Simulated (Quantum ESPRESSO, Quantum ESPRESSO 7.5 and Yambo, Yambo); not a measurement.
## Quasiparticle gap of InSe (GaSe-type monolayer) in Yambo

How does a plane-wave GW calculation on InSe (GaSe-type monolayer) run from the first input to the gap?

Method: PBE and many-body steps on it, plane waves, in Quantum ESPRESSO 7.5 and Yambo 5.3.0.

**The experiments to reproduce.**

- Gap 2.84 ± 0.05 eV: optical, A exciton (c-v at Gamma) from PL; photoluminescence; 300 K; monolayer (exfoliated monolayer) (“Indirect to direct gap crossover in two-dimensional InSe revealed by ARPES”, 2019, arxiv:1901.06943).

Most raw output is cut from this account.

### 1. Set-up

The cell holds 4 atoms: 2 In and 2 Se. Cell: a = 4.088 Å, b = 4.088 Å, c = 19.000 Å, α = 90.0°, β = 90.0°, γ = 120.0°. Vacuum lies along c.

The structure was relaxed with PBE. The runs that relaxed it are not among those shown.

### 2. Ground state

This step: Quantum ESPRESSO 7.5; DFT, PBE, plane waves, norm-conserving pseudopotentials.

The ground-state density comes first.

pw.in

```
&control
  calculation = 'scf'
  prefix = 'x'
  outdir = 'o'
  pseudo_dir = 'pseudo'
/
&system
  ibrav = 0
  nat = 4
  ntyp = 2
  ecutwfc = 104.0
  nbnd = 51
  force_symmorphic = .true.
/
&electrons
  conv_thr = 1e-10
  electron_maxstep = 80
  mixing_beta = 0.5
/
ATOMIC_SPECIES
  In 114.82 In.upf
  Se 78.971 Se.upf
CELL_PARAMETERS angstrom
  4.0881429061 -0.0000000000 0.0000000000
  -2.0440714530 3.5404356110 0.0000000000
  0.0000000000 0.0000000000 19.0000000000
ATOMIC_POSITIONS crystal
  In 0.3333333333 0.6666666667 0.5743530560
  In 0.3333333333 0.6666666667 0.4256469440
  Se 0.6666666667 0.3333333333 0.6413632607
  Se 0.6666666667 0.3333333333 0.3586367393
K_POINTS automatic
  9 9 1 0 0 0
```

On the command line:

```bash
$ OMP_NUM_THREADS=1 mpirun -n 4 pw.x -nk 4 -in pw.in > pw.out
```

The job ended after 2.3 min (4 MPI ranks of Arm Neoverse V1, shared host; peak memory 1.7 GiB; 9.2 min of CPU time).

This step gave:

```yaml
total_energy: -29265.6003 eV
gap: 1.393 eV
k_of_the_valence_top: 0, 0.1111, 0
k_of_the_conduction_bottom: 0, 0, 0
least_direct_gap: 1.457 eV
```

The gap is indirect, with the least direct gap 0.06 eV higher.

### 3. Empty states on the mesh, 6×6×1 mesh, 123 bands

The sums over transitions need many empty states on a uniform mesh; this step solves for them.

Changes to pw.in since step 2:

```diff
@@ -1,3 +1,3 @@
 &control
-  calculation = 'scf'
+  calculation = 'nscf'
   prefix = 'x'
@@ -11,3 +11,3 @@
   ecutwfc = 104.0
-  nbnd = 51
+  nbnd = 123
   force_symmorphic = .true.
@@ -15,5 +15,6 @@
 &electrons
-  conv_thr = 1e-10
+  conv_thr = 1e-9
   electron_maxstep = 80
-  mixing_beta = 0.5
+  diago_full_acc = .true.
+  diago_thr_init = 5e-6
 /
@@ -32,2 +33,2 @@
 K_POINTS automatic
-  9 9 1 0 0 0
+  6 6 1 0 0 0
```

It took 95 s on 4 MPI ranks; peak memory 1.9 GiB; 6.3 min of CPU time.

This step gave:

```
gap                                                           : 1.392 eV
k of the valence top                                          : 0, 0.1667, 0
k of the conduction bottom                                    : 0, 0, 0
least direct gap                                              : 1.457 eV
k points computed                                             : 7
lowest point of the top converged band, above the valence top : 25.54 eV
```

On this mesh the gap is 1.392 eV.

### 4. Conversion and set-up

This step: Yambo 5.3.0; conversion and set-up on PBE, plane waves, norm-conserving pseudopotentials.

The states are converted to the many-body program's format and the q mesh is built.

On the command line:

```bash
$ (cd o/x.save; p2y > p2y.log; mv SAVE ../..); yambo > setup.log
```

### 5. Screening and self-energy, 6×6×1 mesh, 123 bands, screening to 88.4 eV

G0W0 replaces the xc potential by the self-energy, built once from these orbitals. Only a window of levels is corrected, while the sums run over the empty bands that the input names.

This step: G0W0 on PBE, plane waves, norm-conserving pseudopotentials.

gw1.in

```
HF_and_locXC
gw0
dyson
ppa
em1d
rim_cut
rim_w
RandQpts= 3000000
RandGvec= 100 RL
CUTGeo= "slab z"
RandGvecW= 9 RL
EXXRLvcs= 104 Ry
VXCRLvcs= 416 Ry
Chimod= "HARTREE"
% BndsRnXp
 1 | 123 |
%
NGsBlkXp= 6.5 Ry
% LongDrXp
 1 | 1 | 0 |
%
% GbndRnge
 1 | 123 |
%
DysSolver= "n"
ExtendOut
PPAPntXp= 27.21138 eV
% QPkrange
 2 | 2 | 44 | 47 |
 1 | 1 | 44 | 47 |
%
```

On the command line:

```bash
$ OMP_NUM_THREADS=2 mpirun -n 2 yambo -F gw1.in -J gw1 -C gw1 > gw1.log
```

This step gave:

```yaml
g0w0_gap_on_the_points_computed: 2.729 eV
starting_gap_on_the_mesh: 1.392 eV
k_of_the_valence_top: 0, 0.1667, 0
k_of_the_conduction_bottom: 0, 0, 0
least_direct_g0w0_gap_on_the_computed_points: 2.816 eV
z_at_the_valence_top: 0.7724
z_at_the_conduction_bottom: 0.7875
```

The gap on the mesh goes from 1.39 eV to 2.73 eV, a correction of +1.34 eV.

Limits: finite bands, cutoff and mesh; no spin-orbit coupling. v1 is the top filled band, c1 the lowest empty one. Levels before and after the correction, in eV, zero at the valence-band top of each column:

|  | conduction bottom | valence top |
| --- | --- | --- |
| Kohn-Sham | 1.39 | 0.00 |
| G0W0 | 2.73 | 0.00 |

|  | level | energy (eV) |
| --- | --- | --- |
| Kohn-Sham | Γ v2 | -0.524 |
| Kohn-Sham | Γ v1 | -0.065 |
| Kohn-Sham | Γ c1 | 1.392 |
| Kohn-Sham | Γ c2 | 2.607 |
| Kohn-Sham | (0 0.167 0) v2 | -0.782 |
| Kohn-Sham | (0 0.167 0) v1 | 0.000 |
| Kohn-Sham | (0 0.167 0) c1 | 2.303 |
| Kohn-Sham | (0 0.167 0) c2 | 3.313 |
| G0W0 | Γ v2 | -0.371 |
| G0W0 | Γ v1 | -0.087 |
| G0W0 | Γ c1 | 2.729 |
| G0W0 | Γ c2 | 3.889 |
| G0W0 | (0 0.167 0) v2 | -0.675 |
| G0W0 | (0 0.167 0) v1 | 0.000 |
| G0W0 | (0 0.167 0) c1 | 3.846 |
| G0W0 | (0 0.167 0) c2 | 4.610 |

### 6. Where the time went

Times are wall times on the hardware named with each run, good to a factor of about two.

| step | time | memory (GiB) |
| --- | --- | --- |
| ground state | 2.3 min | 1.7 |
| empty states on the mesh | 95 s | 1.9 |

### 7. Summary of results

| Item | Value |
| --- | --- |
| PBE gap | 1.39 eV, indirect |
| G0W0 gap on the mesh | 2.73 eV |
| GW settings | 6×6×1 mesh, 123 bands, screening to 88.4 eV, Godby-Needs plasmon pole |
| known limits | not at the basis limit; no spin-orbit coupling |

G0W0 moves the gap on the mesh from 1.39 eV to 2.73 eV (+1.34 eV), with Z of 0.77 and 0.79 at the edges. Only 2 of the mesh's irreducible points were corrected, so a valley elsewhere could overtake. The dearest step here is «screening and self-energy». Against experiment, by G0W0@PBE: the direct gap of 2.82 eV lies −0.02 eV from the measured 2.84 ± 0.05 eV (exciton, 300 K, 2019). An exciton line or allowed optical edge lies below the quasiparticle gap by the binding energy; a forbidden edge can push the onset above it. The computed sheet is free-standing; a substrate or cover screens it further and lowers both gap and binding, while the exciton line moves little. The calculation has static nuclei and no excitons; a measured gap holds zero-point and thermal motion, which mostly lowers it. Bands and cutoff are finite, so the gap is not at the basis limit. The miss can reach some tenths of an eV and take either sign; the mesh is an error of its own. In the G0W0 run levels were corrected at 2 k points alone, so a gap called «on the mesh» is the least over those, and an edge elsewhere would be missed. The many-body steps are scalar-relativistic: spin-orbit coupling is not in them.

[Paths, hosts, dates, memory and timing lines, banners, echoed tables and standing remarks are left out of the program output.]

[Logs are printed without paths, hosts, clocks, repeated set-up lines and the standing remarks that a program may print on its own settings, such as how far it seeks lower states.]

[Runs of the session that timed out or met a known fault of the program may be left out.]

[Hosts, paths, dates, database ids (printed as entryN), source tags and the programs' standing remarks are cut or masked in the printed files.]
